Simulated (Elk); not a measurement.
# HfB2: what the settings do to the optical spectrum

How far do the settings move the optical read-outs of HfB2?

Program: Elk 11.2.3 (patched build). Level of theory: DFT, PBE, all-electron APW+lo, Dirac cores, scalar-relativistic bands, independent-particle optical response without local fields. Results are calculated unless marked as measured.

## (1) Starting point

The structure is hexagonal, space group P6/mmm (No. 191). Conventional cell: a = 3.140 Å, b = 3.140 Å, c = 3.480 Å, α = 90.00°, β = 90.00°, γ = 120.00°. Hf has 12 B at 2.51 Å nearest. Nearest to B lie 3 B at 1.81 Å and 6 Hf at 2.51 Å. Farther neighbours are not listed.

## (2) Ground state

The self-consistent density comes first; it also tells whether there is a gap, which decides the occupations and the need for a Drude term.

This step: DFT, PBE, all-electron APW+lo, Dirac cores, scalar-relativistic bands, ground state (Elk 11.2.3 (patched build)).

elk.in

```
tasks
  0
  120

xctype
  20

nempty
  14

lorbcnd
  .true.

rgkmax
  7.0

swidth
  0.0018375

maxscl
  100

epsengy
  1e-05

sppath
  './'

avec
  5.9337400313 0.0000000000 0.0000000000
  -2.9668700157 5.1387696066 0.0000000000
  0.0000000000 0.0000000000 6.5762469137

atoms
  2
  'Hf.in'
  1
  0.0000000000 0.0000000000 0.0000000000   0.000 0.000 0.000
  'B.in'
  2
  0.6666666667 0.3333333333 0.5000000000   0.000 0.000 0.000
  0.3333333333 0.6666666667 0.5000000000   0.000 0.000 0.000

ngridk
  7 7 6

vkloff
  0.2500 0.5000 0.6250
```

The run is started by

```sh
OMP_NUM_THREADS=2 elk
```

Numbers of over 12 decimals in the logs are rounded to 6 here.

Log:

```text
┌─────────────────────────┐
│ Elk code version 11.2.3 │
└─────────────────────────┘

All units are atomic (Hartree, Bohr, etc.)

┌─────────────────────────────────────────────────┐
│ Ground-state run starting from atomic densities │
└─────────────────────────────────────────────────┘

Lattice vectors :
   5.933740031       0.000000000       0.000000000
  -2.966870016       5.138769607       0.000000000
   0.000000000       0.000000000       6.576246914

Reciprocal lattice vectors :
   1.058891235      0.6113511393      -0.000000000
[...]
muffin-tins (core leakage)
  species : 1 (Hf)
[...]
species : 2 (B)
   atom 1                    :    3.802321228     (  0.1507913523E-03)
   atom 2                    :    3.802321228     (  0.1507913523E-03)
 total in muffin-tins        :    78.59990579
 total calculated charge     :    81.99986419
 total charge                :    82.00000000
 error                       :   0.1358089409E-03

┌──────────────────────────────┐
│ Self-consistent loop stopped │
└──────────────────────────────┘

Warning : core states of species 2 leak from the muffin-tin :   0.1507913523E-03

Wrote STATE.OUT
[key lines of the parts left out:]
total energy                :     -15147.645421460
```

It took 68 s on 2 threads of Arm Neoverse V2, shared host; peak memory 0.15 GiB.

Numbers from this step:

* total energy: -15148 Ha
* Fermi energy: 12.28 eV
* DOS at the Fermi level: 0.3407 states/eV/cell

There are states at the Fermi level within the smearing, so the occupations stay smeared and the carriers get a Drude term.

## (3) Independent particles

The spectrum is a sum over vertical transitions between filled and empty bands at the fixed density, so many empty bands are needed.

This step: DFT, PBE, all-electron APW+lo, Dirac cores, scalar-relativistic bands, independent-particle optical response without local fields (Elk 11.2.3 (patched build)).

elk.in: that of step 2 with these lines changed.

```diff
@@ -1,4 +1,10 @@
 tasks
-  0
-  120
+  121
+
+optcomp
+  1 1
+  3 3
+
+intraband
+  .true.
 
@@ -17,9 +23,7 @@
 swidth
-  0.0018375
+  0.0055124
 
-maxscl
-  100
-
-epsengy
-  1e-05
+wplot
+  400 100 0
+  0.0 0.55124
```

The run is started by

```sh
OMP_NUM_THREADS=2 elk
```

Log:

```text
┌─────────────────────────────────┐
│ Elk code version 11.2.3 started │
└─────────────────────────────────┘

Info(readinput): the functional depends on the density's gradient
 muffin-tin radial points multiplied by    2.00000
 (not where nrmtscf is given)

┌────────────────────┐
│ Current task : 121 │
└────────────────────┘
Info(checkmt): changed muffin-tin radius of species 2 (B) from   1.8000 to   1.6879

Info(dielectric):
 dielectric tensor written to EPSILON_ij.OUT
 optical conductivity written to SIGMA_ij.OUT
 plasma frequency written to PLASMA_ij.OUT
 for components
  i = 1, j = 1
  i = 3, j = 3

┌──────────────────┐
│ Elk code stopped │
└──────────────────┘
```

Run time: 3.8 s. Hardware: 2 threads; peak memory 0.04 GiB; 7.5 s of CPU time.

Read-outs, printed or worked out from the files:

```
Drude plasma energy, first axis : 4.091 eV
```

The Im ε has structure finer than the step of the table below, so its rows give means over 0.5 eV, whole bins alone (the curve runs from 0.3 to 15.0 eV). Peaks (eV: height): E ∥ x 1.46: 29.6, 2.44: 23.6; E ∥ z 2.55: 26.2, 4.28: 15.8.

Sum at mesh points, not converged in k. Im ε against photon energy; means over each step:

```csv
photon energy (eV),E ∥ x,E ∥ z
1.0,24.9,16.3
1.5,26.2,13.5
2.0,18.1,18.6
2.5,20.7,23.2
3.0,15.1,16.7
3.5,12.0,14.3
4.0,9.66,12.7
4.5,8.99,12.1
5.0,7.97,7.44
5.5,9.02,7.37
6.0,8.80,6.96
6.5,7.53,6.47
7.0,6.69,7.57
7.5,7.36,8.15
8.0,7.47,8.76
8.5,8.73,7.57
9.0,8.43,8.06
9.5,6.97,6.45
10.0,6.94,6.52
10.5,5.67,6.22
11.0,6.01,5.93
11.5,4.40,4.04
12.0,3.15,2.54
12.5,2.45,2.46
13.0,2.35,2.17
13.5,2.25,1.75
14.0,1.87,1.46
14.5,1.86,1.46
```

## (4) Broadening, 0.05 eV

In Elk the same width broadens the lines, damps the carriers and smears the Fermi surface, so the Drude weight can move with it.

elk.in: that of step 3 with these lines changed.

```diff
@@ -23,3 +23,3 @@
 swidth
-  0.0055124
+  0.0018375
```

The run is started by

```sh
OMP_NUM_THREADS=2 elk
```

Log:

```text
┌─────────────────────────────────┐
│ Elk code version 11.2.3 started │
└─────────────────────────────────┘

Info(readinput): the functional depends on the density's gradient
 muffin-tin radial points multiplied by    2.00000
 (not where nrmtscf is given)

┌────────────────────┐
│ Current task : 121 │
└────────────────────┘
Info(checkmt): changed muffin-tin radius of species 2 (B) from   1.8000 to   1.6879

Info(dielectric):
 dielectric tensor written to EPSILON_ij.OUT
 optical conductivity written to SIGMA_ij.OUT
 plasma frequency written to PLASMA_ij.OUT
 for components
  i = 1, j = 1
  i = 3, j = 3

┌──────────────────┐
│ Elk code stopped │
└──────────────────┘
```

Run time: 3.8 s. Hardware: 2 threads; peak memory 0.04 GiB; 7.5 s of CPU time.

This step gave:

| Quantity | Value |
| --- | --- |
| Drude plasma energy, first axis | 4.117 eV |

The Im ε, E ∥ x has structure finer than the step of the table below, so its rows give means over 0.5 eV, whole bins alone (the curve runs from 0.3 to 15.0 eV). Peaks (eV: height): base run 1.46: 29.6, 2.44: 23.6; broadening, 0.05 eV 0.53: 101, 1.46: 44.0, 2.44: 32.5.

The runs together, line E ∥ x. The Im ε, E ∥ x by photon energy; means over each step:

```
photon energy (eV)  base run  broadening, 0.05 eV
               1.0      24.9                 21.5
               1.5      26.2                 29.9
               2.0      18.1                 16.2
               2.5      20.7                 22.9
               3.0      15.1                 14.5
               3.5      12.0                 12.2
               4.0      9.66                 9.48
               4.5      8.99                 8.90
               5.0      7.97                 7.71
               5.5      9.02                 9.40
               6.0      8.80                 8.95
               6.5      7.53                 7.53
               7.0      6.69                 6.45
               7.5      7.36                 7.48
               8.0      7.47                 7.36
               8.5      8.73                 9.17
               9.0      8.43                 8.69
               9.5      6.97                 6.88
              10.0      6.94                 7.35
              10.5      5.67                 5.33
              11.0      6.01                 6.48
              11.5      4.40                 4.33
              12.0      3.15                 3.08
              12.5      2.45                 2.29
              13.0      2.35                 2.24
              13.5      2.25                 2.29
              14.0      1.87                 1.77
              14.5      1.86                 1.93
```

The Drude plasma energy along the first axis goes from 4.09 to 4.12 eV, at about the same cost with the bands' step included (this step alone took 3.8 s, against 3.8 s).

## (5) Ground state for the next step

The same ground state, with the settings of the next step.

This step: DFT, PBE, all-electron APW+lo, Dirac cores, scalar-relativistic bands, ground state (Elk 11.2.3 (patched build)).

elk.in: that of step 4 with these lines changed.

```diff
@@ -1,10 +1,4 @@
 tasks
-  121
-
-optcomp
-  1 1
-  3 3
-
-intraband
-  .true.
+  1
+  120
 
@@ -14,3 +8,3 @@
 nempty
-  14
+  24
 
@@ -25,5 +19,7 @@
 
-wplot
-  400 100 0
-  0.0 0.55124
+maxscl
+  100
+
+epsengy
+  1e-05
```

The run is started by

```sh
OMP_NUM_THREADS=2 elk
```

Log:

```text
ree                     :      4664.6283650073
 Madelung                    :     -18883.175670829
 xc potential                :     -416.05658678065
 exchange                    :     -313.47101985616
 correlation                 :     -4.721938
 electron entropic           :    -0.10030428320466E-03
 total energy                :     -15147.645421392

Density of states at Fermi energy :    9.269756255
 (states/Hartree/unit cell)

Estimated indirect band gap :   0.2968693583E-02
 from k-point 36 to k-point 53
[...]
muffin-tins (core leakage)
  species : 1 (Hf)
[...]
species : 2 (B)
   atom 1                    :    3.802321226     (  0.1507913513E-03)
   atom 2                    :    3.802321226     (  0.1507913513E-03)
 total in muffin-tins        :    78.59990578
 total calculated charge     :    81.99986419
 total charge                :    82.00000000
 error                       :   0.1358089344E-03

┌──────────────────────────────┐
│ Self-consistent loop stopped │
└──────────────────────────────┘

Warning : core states of species 2 leak from the muffin-tin :   0.1507913513E-03

Wrote STATE.OUT
```

Elapsed: 24 s, on 2 threads; peak memory 0.22 GiB.

## (6) More empty states

Transitions reach only as high as the empty bands summed, and the bands left out also lower the static response.

This step: DFT, PBE, all-electron APW+lo, Dirac cores, scalar-relativistic bands, independent-particle optical response without local fields (Elk 11.2.3 (patched build)).

elk.in: that of step 5 with these lines changed.

```diff
@@ -1,4 +1,10 @@
 tasks
-  1
-  120
+  121
+
+optcomp
+  1 1
+  3 3
+
+intraband
+  .true.
 
@@ -17,9 +23,7 @@
 swidth
-  0.0018375
+  0.0055124
 
-maxscl
-  100
-
-epsengy
-  1e-05
+wplot
+  400 100 0
+  0.0 1.46997
```

The run is started by

```sh
OMP_NUM_THREADS=2 elk
```

Log:

```text
┌─────────────────────────────────┐
│ Elk code version 11.2.3 started │
└─────────────────────────────────┘

Info(readinput): the functional depends on the density's gradient
 muffin-tin radial points multiplied by    2.00000
 (not where nrmtscf is given)

┌────────────────────┐
│ Current task : 121 │
└────────────────────┘
Info(checkmt): changed muffin-tin radius of species 2 (B) from   1.8000 to   1.6879

Info(dielectric):
 dielectric tensor written to EPSILON_ij.OUT
 optical conductivity written to SIGMA_ij.OUT
 plasma frequency written to PLASMA_ij.OUT
 for components
  i = 1, j = 1
  i = 3, j = 3

┌──────────────────┐
│ Elk code stopped │
└──────────────────┘
```

Wall time 7.4 s (2 threads); peak memory 0.04 GiB; 15 s of CPU time.

This step gave:

* Drude plasma energy, first axis: 4.091 eV

The runs together, line E ∥ x. The Im ε, E ∥ x by photon energy; read off at these points:

| photon energy (eV) | base run | more empty states |
| --- | --- | --- |
| 0.50 | 62.0 | 61.7 |
| 1.00 | 24.6 | 24.6 |
| 1.50 | 28.9 | 28.9 |
| 2.00 | 17.5 | 17.5 |
| 2.44 | 23.6 | 23.0 |
| 2.50 | 23.2 | 23.0 |
| 3.00 | 16.1 | 16.1 |
| 3.50 | 12.9 | 12.8 |
| 4.00 | 9.66 | 9.67 |
| 4.50 | 8.83 | 8.83 |
| 5.00 | 7.91 | 7.91 |
| 5.50 | 9.41 | 9.37 |
| 6.00 | 8.91 | 8.91 |
| 6.50 | 7.48 | 7.49 |
| 7.00 | 6.66 | 6.66 |
| 7.50 | 7.60 | 7.60 |
| 8.00 | 7.07 | 7.10 |
| 8.50 | 8.46 | 8.49 |
| 8.66 | 9.03 | 8.96 |
| 9.00 | 8.41 | 8.41 |
| 9.50 | 6.74 | 6.76 |
| 10.00 | 7.39 | 7.36 |
| 10.50 | 5.47 | 5.47 |
| 11.00 | 6.20 | 6.19 |
| 11.50 | 4.41 | 4.41 |
| 12.00 | 3.10 | 3.10 |
| 12.50 | 2.46 | 2.46 |
| 13.00 | 2.37 | 2.37 |
| 13.50 | 2.21 | 2.21 |
| 14.00 | 1.85 | 1.85 |
| 14.50 | 1.87 | 1.87 |

The Drude plasma energy along the first axis stays at 4.09 eV, in 44 % of the base run's time with the bands' step included (this step alone took 7.4 s, against 3.8 s). Some of the saving comes from restarting its ground state from the converged density.

## (7) Runs side by side

Times include the step that made the bands; memory is that of the last step alone.

Times are for 2 threads of Arm Neoverse V2, shared host. The series side by side:

| no. | run | Drude plasma energy, first axis (eV) | time | memory (GiB) |
| --- | --- | --- | --- | --- |
| 1 | independent particles | 4.091 | 72 s | 0.04 |
| 2 | broadening, 0.05 eV | 4.117 | 72 s | 0.04 |
| 3 | more empty states | 4.091 | 32 s | 0.04 |

## (8) Outcome

```yaml
drude_plasma_energy_first_axis: 4.09 eV
```

In words: The Drude plasma energy along the first axis changes by under 1 % in “broadening, 0.05 eV” and “more empty states”. Along x the bare Drude plasma energy is 4.1 eV; Re ε first rises through zero at 0.89 eV, far lower, because interband transitions screen the carriers. Im ε is 26 there, so the loss peak at that energy is weak. The carriers' damping of 0.15 eV is typed, not computed; at 0.8 eV the carriers give 17 % of Im ε along the first axis; the rest comes from the sum over bands, which at low energy also holds close bands and the noise of the mesh. Spin-orbit coupling is left out although heavy atoms are present. In the base run the sum runs over mesh points 0.33 Å⁻¹ apart with no interpolation, so peaks are partly noise of the mesh, and the Drude plasma energy, a sum over the Fermi surface, isn't converged. Besides steps told in other documents, this task had 2 runs with a known fault of program or setting; those not told in a step above aren't shown.

[Machine, clock and banner lines and Python warnings are left out of the logs.]

[Logs are printed without paths, hosts, clocks, repeated set-up lines and the standing remarks that a program may print on its own settings, such as how far it seeks lower states.]

[Hosts, paths, dates, database ids (printed as entryN), source tags and the programs' standing remarks are cut or masked in the printed files.]
